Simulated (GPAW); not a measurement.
# Core-hole calculation of the S K edge in NaYS2 (R-3m), part 2 of 2

Aim: the near-edge shape at the S K edge of NaYS2 (R-3m), and what the core hole does to it.

GPAW 26.7.0; X-ray absorption from dipole matrix elements to empty bands, plane-wave PAW LDA.

So far. Step 5 (Spectrum with FCH, S atom 2): The hole costs E(hole) − E(ground) = 2468.04 eV, and the lowest empty level of the hole cell on the spectrum's mesh lies at 5.82 eV, which puts the zero at 2473.85 eV. One term is added: -16.82 eV, since the hole is spin-paired here and a spin-polarised one costs that much less in the free atom (computed apart). The photon energy is then 2457.03 eV.

## 8. Spectrum with FCH, S atom 2

A smaller cell brings the holes closer; here they are 4.0 Å apart.

Changed against the first core-hole run: supercell atoms from 12 to 4; the field's mesh follows (2×2×2 to 4×4×4).

Input file xas.py:

```python
import numpy as np
from ase import Atoms
from ase.parallel import parprint, paropen
from gpaw import GPAW, PW, FermiDirac, Mixer, MixerDif, setup_paths
from gpaw.test import gen
setup_paths.insert(0, '.')
gen('S', name='fch1s', xcname='LDA', corehole=(1, 0, 1), write_xml=True)
from gpaw.mpi import world
world.barrier()

atoms = Atoms('YS2Na',
    cell=[[-1.9802, 3.42980701, 0],
     [1.9802, 3.42980701, 0],
     [-1.9802, -1.143269, -6.62233333]],
    scaled_positions=[[0.5, 0, 0.5],
     [0.7574, 0.4852, 0.7278],
     [0.2426, 0.5148, 0.2722],
     [0, 0, 0]],
    pbc=True)
atoms.calc = calc = GPAW(legacy_gpaw=True, mode=PW(500), xc='LDA', setups={1: 'fch1s'},
    kpts={'size': (4, 4, 4), 'gamma': True}, occupations=FermiDirac(0.02),
    charge=0, mixer=Mixer(0.1, 5, 50), maxiter=150,
    convergence={'density': 0.0001}, txt='scf.txt')
energy = atoms.get_potential_energy() + calc.get_reference_energy()
ef = calc.get_fermi_level()
out = dict(energy=energy, fermi=ef, forces=atoms.get_forces().tolist())
parprint(f'all-electron energy {energy:.4f} eV, Fermi level {ef:.4f} eV')
ev = np.array([[calc.get_eigenvalues(k, s) for k in range(len(calc.get_ibz_k_points()))] for s in range(calc.get_number_of_spins())])
out['homo'], out['lumo'], out['counts'] = ev[ev < ef].max(), ev[ev > ef].min(), sorted(set((ev < ef).sum((0, 2)).tolist()))
out['filled'] = (ev[:, 0] < ef).sum(1).tolist()

from ase.units import Ha
from gpaw.xas import dipole_matrix_elements
nb = int(calc.get_number_of_electrons() / 2) + 62
top, nb = nb, nb + 8 + nb // 12
nscf = calc.fixed_density(kpts={'size': (5, 5, 5), 'gamma': True}, nbands=nb,
    convergence={'bands': top, 'eigenstates': 1e-5}, maxiter=60, txt='nscf.txt')
cell = atoms.cell.array
ops = [cell.T @ U.T @ np.linalg.inv(cell.T) for U in nscf.wfs.kd.symmetry.op_scc]
filled = [15]  # bands filled in the ground state, by spin
E = np.arange(-6, 34, 0.1)
fwhm = np.interp(E, [4, 25], [0.9, 3.5])
Y, X, zero, highest = 0, 0, 1e9, 1e9
for spin in range(nscf.get_number_of_spins()):
    wfs = nscf.wfs
    A = dipole_matrix_elements(wfs.setups[1])
    eps = np.zeros((wfs.kd.nibzkpts, nb))
    d = np.zeros((3, A.shape[1], wfs.kd.nibzkpts, nb), complex)
    for kpt in wfs.kpt_u:
        if kpt.s == spin and 1 in kpt.P_ani:
            eps[kpt.k] = kpt.eps_n * Ha
            d[:, :, kpt.k] = (kpt.weight * wfs.nspins / 2) ** 0.5 * np.inner(A, kpt.P_ani[1])
    world.sum(eps)
    world.sum(d)
    T = np.einsum('amkn,bmkn->abkn', d, d.conj()).real
    T = sum(np.einsum('ai,ijkn,bj->abkn', R, T, R) for R in ops) / len(ops)
    empty = np.ones_like(eps, bool) & (np.arange(nb) >= filled[spin])
    zero, highest = min(zero, eps[empty].min()), min(highest, eps[:, top - 1].min())
    lines = [(eps, T, empty)] if spin == 0 else lines + [(eps, T, empty)]
for eps, T, empty in lines:
    f = np.einsum('aakn->akn', T).reshape(3, -1)
    x = eps.ravel() - zero
    w = np.interp(x, E, fwhm) / 2.35482
    g = np.exp(-0.5 * ((E[:, None] - x) / w) ** 2) / (w * (2 * np.pi) ** 0.5)
    Y = Y + (f * empty.ravel()) @ g.T
    X = X + (f * ~empty.ravel()) @ g.T
out.update(E=E.round(2).tolist(), xas=Y.tolist(), xes=X.tolist(), zero=zero, valid=highest - zero, nk=len(eps), nb=nb)
for i in range(0, len(E), 10):
    parprint(f'{E[i]:7.2f}', *(f'{v:10.3e}' for v in Y[:, i]))
import json
with paropen('out.json', 'w') as f:
    json.dump(out, f)
```

On the command line:

```sh
OMP_NUM_THREADS=1 mpirun -n 4 gpaw python xas.py
```

Elapsed: 48 s, on 4 MPI ranks of Intel Xeon 6975P-C (Granite Rapids), shared host; peak memory 0.37 GiB; 3.2 min of CPU time.

These settings depart from the first run's and aren't meant as converged.

The scaled spectrum changes by 10 % r.m.s. The highest intensity below 16 eV goes from 6.0 eV (1.77) to 6.0 eV (2.16).

```
E (eV)  first run  this run
  -2.0       0.00      0.00
  -0.5       0.04      0.02
   1.0       0.69      0.75
   2.5       1.02      1.03
   4.0       1.34      1.30
   5.5       1.72      1.88
   7.0       1.42      1.19
   8.5       0.88      0.86
  10.0       0.71      0.65
  11.5       0.93      0.95
  13.0       0.85      0.99
  14.5       0.99      1.00
  16.0       0.95      0.94
  17.5       0.72      0.74
  19.0       0.83      0.82
  20.5       0.92      0.91
  22.0       0.83      0.86
  23.5       0.85      0.85
  25.0       1.05      1.04
  26.5       1.21      1.23
  28.0       1.14      1.11
  29.5       0.91      0.87
  31.0       0.77      0.79
```

## 9. What the core hole does

Both curves are counted from their own zero, so only the shift of weight within the empty states shows.

```
E (eV)  no hole   FCH
  -2.0     0.00  0.00
  -1.0     0.00  0.00
   0.0     0.11  0.20
   1.0     0.38  0.69
   2.0     0.76  0.84
   3.0     0.68  1.30
   4.0     1.34  1.34
   5.0     1.18  1.70
   6.0     1.57  1.77
   7.0     1.92  1.42
   8.0     1.40  0.98
   9.0     1.25  0.77
  10.0     0.77  0.71
  11.0     0.77  0.83
  12.0     1.04  0.96
  13.0     1.16  0.85
  14.0     0.89  0.92
  15.0     0.79  1.03
  16.0     0.91  0.95
  17.0     0.97  0.77
  18.0     0.88  0.72
  19.0     0.80  0.83
  20.0     0.83  0.91
  21.0     0.85  0.90
  22.0     0.78  0.83
  23.0     0.69  0.82
  24.0     0.68  0.90
  25.0     0.80  1.05
  26.0     1.02  1.18
  27.0     1.23  1.22
  28.0     1.27  1.14
  29.0     1.13  0.99
  30.0     0.91  0.84
  31.0     0.75  0.77
  32.0     0.70  0.78
```

With each curve scaled to its own mean, the area from −2 to 6 eV with the hole is 6.9 against 5.1, and the centre of weight from −1 to 20 eV moves by -0.5 eV: the hole pulls the absorber's empty states down.

## 10. Summary of results

* absorber and edge: S K, atom 2 of the ground-state input (counted from 1)
* surroundings: 3 Y at 2.74 Å and 3 Na at 2.91 Å (distorted octahedral, site symmetry 3m)
* highest intensity below 16 eV: 6.0 eV above the zero, height 1.77
* photon energy of the zero, with the added terms: 2457.0 eV (raw 2473.9 eV; LDA puts this hole about 9 eV below PBE, itself good to a few eV)

What this shows: The S K edge of atom 2, with 3 Y at 2.74 Å and 3 Na at 2.91 Å (distorted octahedral, site symmetry 3m), has its highest intensity of the first 16 eV at 6.0 eV above the zero, near 2463 eV in photon energy (LDA puts this hole about 9 eV below PBE, itself good to a few eV), 1.8 times the mean level of the first 20 eV (Gaussian full width 0.9 eV up to 4 eV, rising linearly to 3.5 eV at 25 eV). With each curve scaled to its own mean, the area from −2 to 6 eV with the hole is 6.9 against 5.1, and the centre of weight from −1 to 20 eV moves by -0.5 eV: the hole pulls the absorber's empty states down. Changing the core hole from full to half alters the shape by 10 % r.m.s., a modest effect on the whole. A cell with holes 4.0 Å apart changes the curve by 10 % r.m.s. (10 % after the best shift). At the S K edge of atom 2 polarisation matters most near 3.2 eV, where the curves differ by 0.9 on this scale. The mesh is coarse (0.37 Å⁻¹ between points), so small maxima may be mesh ripples. The structure is a published determination, not relaxed.

[Logs are printed without paths, hosts, clocks, repeated set-up lines and the standing remarks that a program may print on its own settings, such as how far it seeks lower states.]

[Hosts, paths, dates, database ids (printed as entryN), source tags and the programs' standing remarks are cut or masked in the printed files.]

[Lists of maxima count a maximum above −3 eV only where it reaches 4 % of the highest in the window and stands out from its surroundings by 2 % of it (1.5 % where it reaches 55 %); shoulders and weaker maxima are passed over, and of the rest the first, up to two pre-edge ones and the few strongest are named.]
